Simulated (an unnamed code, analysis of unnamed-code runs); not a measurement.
# KAuF4 (I4/mcm): the host for defect calculations, part 2 of 3

Aim: the runs on the perfect crystal KAuF4 (I4/mcm) that a defect calculation needs first.

unnamed code; plane-wave PAW DFT, LDA; relaxation of the host's cell and atoms (the session's first sound run).

So far: Set-up; Host cell relaxation; Primitive cell on a dense mesh.

### 4. Self-consistent run

This step: plane-wave PAW DFT, LDA; single point of the defect-free supercell, a test of its k-points (unnamed code).

System of this step: KAuF4 (I4/mcm). The cell holds 48 atoms: 8 K, 8 Au and 32 F. Its edges and angles: a = 8.199 Å, b = 8.199 Å, c = 11.128 Å, α = 90.0°, β = 90.0°, γ = 90.0°.

pristine.sampling/input.yaml reads:

```yaml
crystal:
  lattice:
    - [5.7973984573, 5.7973984573, 0.0]
    - [-5.7973984573, 5.7973984573, 0.0]
    - [0.0, 0.0, 11.1277628913]
  atoms:
    - { symbol: K, position: [0.0, 0.0, 0.75] }
    - { symbol: K, position: [0.0, 0.5, 0.25] }
    - { symbol: K, position: [0.5, 0.0, 0.25] }
    - { symbol: K, position: [0.5, 0.5, 0.75] }
    - { symbol: K, position: [0.0, 0.0, 0.25] }
    - { symbol: K, position: [0.0, 0.5, 0.75] }
    - { symbol: K, position: [0.5, 0.0, 0.75] }
    - { symbol: K, position: [0.5, 0.5, 0.25] }
    - { symbol: Au, position: [0.25, 0.25, 0.5] }
    - { symbol: Au, position: [0.25, 0.75, 0.0] }
    - { symbol: Au, position: [0.75, 0.25, 0.0] }
    - { symbol: Au, position: [0.75, 0.75, 0.5] }
    - { symbol: Au, position: [0.25, 0.25, 0.0] }
    - { symbol: Au, position: [0.25, 0.75, 0.5] }
    - { symbol: Au, position: [0.75, 0.25, 0.5] }
    - { symbol: Au, position: [0.75, 0.75, 0.0] }
    - { symbol: F, position: [0.0829022875, 0.25, 0.6200998691] }
    - { symbol: F, position: [0.0829022875, 0.75, 0.1200998691] }
    - { symbol: F, position: [0.5829022875, 0.25, 0.1200998691] }
    - { symbol: F, position: [0.5829022875, 0.75, 0.6200998691] }
    - { symbol: F, position: [0.0829022875, 0.25, 0.3799001309] }
    - { symbol: F, position: [0.0829022875, 0.75, 0.8799001309] }
    - { symbol: F, position: [0.5829022875, 0.25, 0.8799001309] }
    - { symbol: F, position: [0.5829022875, 0.75, 0.3799001309] }
    - { symbol: F, position: [0.4170977125, 0.25, 0.3799001309] }
    - { symbol: F, position: [0.4170977125, 0.75, 0.8799001309] }
    - { symbol: F, position: [0.9170977125, 0.25, 0.8799001309] }
    - { symbol: F, position: [0.9170977125, 0.75, 0.3799001309] }
    - { symbol: F, position: [0.25, 0.4170977125, 0.8799001309] }
    - { symbol: F, position: [0.25, 0.9170977125, 0.3799001309] }
    - { symbol: F, position: [0.75, 0.4170977125, 0.3799001309] }
    - { symbol: F, position: [0.75, 0.9170977125, 0.8799001309] }
    - { symbol: F, position: [0.4170977125, 0.25, 0.6200998691] }
    - { symbol: F, position: [0.4170977125, 0.75, 0.1200998691] }
    - { symbol: F, position: [0.9170977125, 0.25, 0.1200998691] }
    - { symbol: F, position: [0.9170977125, 0.75, 0.6200998691] }
    - { symbol: F, position: [0.25, 0.4170977125, 0.1200998691] }
    - { symbol: F, position: [0.25, 0.9170977125, 0.6200998691] }
    - { symbol: F, position: [0.75, 0.4170977125, 0.6200998691] }
    - { symbol: F, position: [0.75, 0.9170977125, 0.1200998691] }
    - { symbol: F, position: [0.25, 0.0829022875, 0.1200998691] }
    - { symbol: F, position: [0.25, 0.5829022875, 0.6200998691] }
    - { symbol: F, position: [0.75, 0.0829022875, 0.6200998691] }
    - { symbol: F, position: [0.75, 0.5829022875, 0.1200998691] }
    - { symbol: F, position: [0.25, 0.0829022875, 0.8799001309] }
    - { symbol: F, position: [0.25, 0.5829022875, 0.3799001309] }
    - { symbol: F, position: [0.75, 0.0829022875, 0.3799001309] }
    - { symbol: F, position: [0.75, 0.5829022875, 0.8799001309] }
basis:
  ecutwfc: 420
  xc_grid: 2
hamiltonian:
  xc: lda
kpoints:
  mp_grid: { grid: [1, 1, 1] }
scf:
  occupations: { method: fermi_dirac, width: 0.01 }
  max_iter: 80
```

The run is started by

```
> dft run input.yaml --threads 4 --pin off --max-ram 7536MiB --backend cpu --events-out ev --progress --plain --runs-dir out
```

Numbers of over 12 decimals in the logs are rounded to 6 here.

Output:

```text
[...]
Crystal: 48 atoms, lattice volume = 748.004 Å³
Basis set: ecut = 420 eV, 14613 PW (Γ), exchange–correlation on 120×120×150 points (8 copies of the dense FFT grid, shifted against one another)
Bands: 272, of which v1, the nominal top of the filled ones, is band 224 counted from 1 (223 counted from 0)
Symmetry: 64 space group operations
[...]
k-points: 1
[...]
SCF iter   1: F=—  HF=-140285.703813 eV  |F-HF|=—  |Δ(HF+E_count)|=         —  Δρ=1.69e-2  dr2=1.43e0  ethr=1.77e-3  ⟨swp⟩=7.0  Hψ=1053  notcnv=0  defer=8
[...]
SCF iter   7: F=-140285.271262 eV  HF=-140285.271262 eV  |F-HF|=3.91e-7  |Δ(HF+E_count)|=   6.34e-6  Δρ=6.56e-6  dr2=4.21e-7  ethr=1.67e-10  ⟨swp⟩=2.0  Hψ=720  notcnv=0
SCF 1 converged in 7 iterations: F = -140285.271262 eV  dr2 = 4.21e-7
[...]
SCF converged after 7 iterations
Free energy (F): -140285.271262 eV
[...]
Internal energy: -140285.271262 eV  (E = F + TS)
E sigma→0 (E₀):  -140285.271262 eV
Fermi energy:    4.665731 eV
[...]
```

It took 3.3 s on 4 threads of Arm Neoverse V1, shared host; peak memory 0.85 GiB; 12 s of CPU time.

Numbers from this step:

- energy over dense mesh: -0.002171 eV/atom

### 5. Defect free supercell relaxed from its symmetric sites

This cell, the one that will hold the defects, is built from the relaxed host. Its coarser k-points can move the atoms a little, so it is relaxed from the symmetric sites, as the reference for the test of stability.

This step: plane-wave PAW DFT, LDA; relaxation of the defect-free supercell from its symmetric sites (unnamed code).

pristine.symmetric/input.yaml, as its differences from pristine.sampling/input.yaml of step 4:

```diff
@@ -64 +64,12 @@
   max_iter: 80
+output:
+  forces: true
+relax:
+  f_tol: 0.01
+  max_steps: 60
+  escape_saddle: false
+checkpoint:
+  write: "../pristine.symmetric.run"
+  compress: false
+  write_wavefunctions: false
+  write_every: 100000
```

Output:

```text
[...]
Crystal: 48 atoms, lattice volume = 748.004 Å³
Basis set: ecut = 420 eV, 14613 PW (Γ), exchange–correlation on 120×120×150 points (8 copies of the dense FFT grid, shifted against one another)
Bands: 272, of which v1, the nominal top of the filled ones, is band 224 counted from 1 (223 counted from 0)
Symmetry: 64 space group operations
[...]
k-points: 1
[...]
SCF iter   1: F=—  HF=-140285.703813 eV  |F-HF|=—  |Δ(HF+E_count)|=         —  Δρ=1.69e-2  dr2=1.43e0  ethr=1.77e-3  ⟨swp⟩=7.0  Hψ=1053  notcnv=0  defer=8
[...]
SCF iter   7: F=-140285.271262 eV  HF=-140285.271262 eV  |F-HF|=3.99e-7  |Δ(HF+E_count)|=   6.31e-6  Δρ=6.47e-6  dr2=4.09e-7  ethr=5.58e-10  ⟨swp⟩=4.0  Hψ=846  notcnv=0
SCF 1 converged in 7 iterations: F = -140285.271262 eV  dr2 = 4.09e-7
[...]
relax step   1: F+E_penalty+E_count = -140285.27126204 eV  Δ(F+E_penalty+E_count) = +0.000e0 eV  max|allowed force component| = 9.230e-3 eV/Å  Δτ_max = 0.0000 Å  (7 SCF iters, dr2 threshold 2.50e-6 eV, accepted)
[...]
SCF iter   3: F=-140285.271262 eV  HF=-140285.271262 eV  |F-HF|=2.32e-8  |Δ(HF+E_count)|=   2.10e-7  Δρ=2.85e-6  dr2=6.78e-8  ethr=2.23e-11  ⟨swp⟩=4.0  Hψ=668  notcnv=0
SCF 2 converged in 3 iterations: F = -140285.271262 eV  dr2 = 6.78e-8
relax step   2: F+E_penalty+E_count = -140285.27126211 eV  Δ(F+E_penalty+E_count) = -6.860e-8 eV  max|allowed force component| = 9.242e-3 eV/Å  Δτ_max = 0.0000 Å  (3 SCF iters, accepted)
SCF converged after 3 iterations
Free energy (F): -140285.271262 eV
[...]
Internal energy: -140285.271262 eV  (E = F + TS)
E sigma→0 (E₀):  -140285.271262 eV
Fermi energy:    4.665745 eV
[...]
--- Forces (eV/Å), atoms counted from 1 ---
  atom   1  K     -0.00000000     0.00000000     0.00000000
  atom   2  K     -0.00000000     0.00000000    -0.00000000
  atom   3  K     -0.00000000     0.00000000     0.00000000
  atom   4  K     -0.00000000     0.00000000     0.00000000
  atom   5  K     -0.00000000     0.00000000     0.00000000
  atom   6  K     -0.00000000     0.00000000     0.00000000
  atom   7  K     -0.00000000     0.00000000     0.00000000
  atom   8  K     -0.00000000     0.00000000     0.00000000
  atom   9  Au     0.00000000    -0.00000000    -0.00000000
  atom  10  Au     0.00000000    -0.00000000    -0.00000000
  atom  11  Au     0.00000000    -0.00000000    -0.00000000
  atom  12  Au     0.00000000    -0.00000000     0.00000000
  atom  13  Au     0.00000000     0.00000000     0.00000000
  atom  14  Au     0.00000000     0.00000000     0.00000000
  atom  15  Au     0.00000000     0.00000000     0.00000000
  atom  16  Au     0.00000000     0.00000000     0.00000000
  atom  17  F     -0.00166512    -0.00166512    -0.00924172
  atom  18  F     -0.00166512    -0.00166512    -0.00924172
  atom  19  F     -0.00166512    -0.00166512    -0.00924172
  atom  20  F     -0.00166512    -0.00166512    -0.00924172
  atom  21  F     -0.00166512    -0.00166512     0.00924172
  atom  22  F     -0.00166512    -0.00166512     0.00924172
  atom  23  F     -0.00166512    -0.00166512     0.00924172
  atom  24  F     -0.00166512    -0.00166512     0.00924172
  atom  25  F      0.00166512     0.00166512     0.00924172
  atom  26  F      0.00166512     0.00166512     0.00924172
  atom  27  F      0.00166512     0.00166512     0.00924172
  atom  28  F      0.00166512     0.00166512     0.00924172
  atom  29  F     -0.00166512     0.00166512     0.00924172
  atom  30  F     -0.00166512     0.00166512     0.00924172
  atom  31  F     -0.00166512     0.00166512     0.00924172
  atom  32  F     -0.00166512     0.00166512     0.00924172
  atom  33  F      0.00166512     0.00166512    -0.00924172
  atom  34  F      0.00166512     0.00166512    -0.00924172
  atom  35  F      0.00166512     0.00166512    -0.00924172
  atom  36  F      0.00166512     0.00166512    -0.00924172
  atom  37  F     -0.00166512     0.00166512    -0.00924172
  atom  38  F     -0.00166512     0.00166512    -0.00924172
  atom  39  F     -0.00166512     0.00166512    -0.00924172
  atom  40  F     -0.00166512     0.00166512    -0.00924172
  atom  41  F      0.00166512    -0.00166512    -0.00924172
  atom  42  F      0.00166512    -0.00166512    -0.00924172
  atom  43  F      0.00166512    -0.00166512    -0.00924172
  atom  44  F      0.00166512    -0.00166512    -0.00924172
  atom  45  F      0.00166512    -0.00166512     0.00924172
  atom  46  F      0.00166512    -0.00166512     0.00924172
  atom  47  F      0.00166512    -0.00166512     0.00924172
  atom  48  F      0.00166512    -0.00166512     0.00924172
  max |Σ_I F_I| component: 8.46e-18 eV/Å
--- Relaxed structure (2 steps of the walk, 2 accepted, 0 SCFs on fresh bases) ---
  F+E_penalty+E_count = -140285.27126211 eV   max|allowed force component| = 9.242e-3 eV/Å
  atoms:
    - { symbol: K, position: [0.0, 0.0, 0.75] }
    - { symbol: K, position: [0.0, 0.5, 0.25] }
    - { symbol: K, position: [0.5, 0.0, 0.25] }
    - { symbol: K, position: [0.5, 0.5, 0.75] }
    - { symbol: K, position: [0.0, 0.0, 0.25] }
    - { symbol: K, position: [0.0, 0.5, 0.75] }
    - { symbol: K, position: [0.5, 0.0, 0.75] }
    - { symbol: K, position: [0.5, 0.5, 0.25] }
    - { symbol: Au, position: [0.25, 0.25, 0.5] }
    - { symbol: Au, position: [0.250000, 0.75, 0.0] }
    - { symbol: Au, position: [0.75, 0.250000, 0.0] }
    - { symbol: Au, position: [0.750000, 0.750000, 0.5] }
    - { symbol: Au, position: [0.25, 0.25, 0.0] }
    - { symbol: Au, position: [0.250000, 0.75, 0.5] }
    - { symbol: Au, position: [0.75, 0.250000, 0.5] }
    - { symbol: Au, position: [0.750000, 0.750000, 0.0] }
    - { symbol: F, position: [0.0829022875, 0.25, 0.6200998691] }
    - { symbol: F, position: [0.0829022875, 0.75, 0.1200998691] }
    - { symbol: F, position: [0.5829022875, 0.25, 0.1200998691] }
    - { symbol: F, position: [0.5829022875, 0.750000, 0.6200998691] }
    - { symbol: F, position: [0.0829022875, 0.25, 0.379900] }
    - { symbol: F, position: [0.0829022875, 0.75, 0.879900] }
    - { symbol: F, position: [0.5829022875, 0.25, 0.879900] }
    - { symbol: F, position: [0.5829022875, 0.750000, 0.379900] }
    - { symbol: F, position: [0.417098, 0.250000, 0.379900] }
    - { symbol: F, position: [0.417098, 0.750000, 0.879900] }
    - { symbol: F, position: [0.9170977125, 0.250000, 0.879900] }
    - { symbol: F, position: [0.917098, 0.75, 0.379900] }
    - { symbol: F, position: [0.250000, 0.417098, 0.879900] }
    - { symbol: F, position: [0.250000, 0.9170977125, 0.379900] }
    - { symbol: F, position: [0.750000, 0.417098, 0.379900] }
    - { symbol: F, position: [0.75, 0.917098, 0.879900] }
    - { symbol: F, position: [0.417098, 0.250000, 0.6200998691] }
    - { symbol: F, position: [0.417098, 0.750000, 0.1200998691] }
    - { symbol: F, position: [0.9170977125, 0.250000, 0.1200998691] }
    - { symbol: F, position: [0.917098, 0.75, 0.6200998691] }
    - { symbol: F, position: [0.250000, 0.417098, 0.1200998691] }
    - { symbol: F, position: [0.250000, 0.9170977125, 0.6200998691] }
    - { symbol: F, position: [0.750000, 0.417098, 0.6200998691] }
    - { symbol: F, position: [0.75, 0.917098, 0.1200998691] }
    - { symbol: F, position: [0.25, 0.0829022875, 0.1200998691] }
    - { symbol: F, position: [0.25, 0.5829022875, 0.6200998691] }
    - { symbol: F, position: [0.75, 0.0829022875, 0.6200998691] }
    - { symbol: F, position: [0.750000, 0.5829022875, 0.1200998691] }
    - { symbol: F, position: [0.25, 0.0829022875, 0.879900] }
    - { symbol: F, position: [0.25, 0.5829022875, 0.379900] }
    - { symbol: F, position: [0.75, 0.0829022875, 0.379900] }
    - { symbol: F, position: [0.750000, 0.5829022875, 0.879900] }
```

Elapsed: 5.2 s, on 4 threads; peak memory 0.86 GiB; 19 s of CPU time.

No atom moved by 0.005 Å in the relaxation.

[end of part 2 of 3]

[Logs are printed without paths, hosts, clocks, repeated set-up lines and the standing remarks that a program may print on its own settings, such as how far it seeks lower states.]

[Hosts, paths, dates, database ids (printed as entryN), source tags and the programs' standing remarks are cut or masked in the printed files.]

[Runs of the host that timed out are not shown.]

[For some hosts the program warned that the k-mesh of the response run may be too coarse for force constants and the static dielectric constant; such warnings are not always shown.]
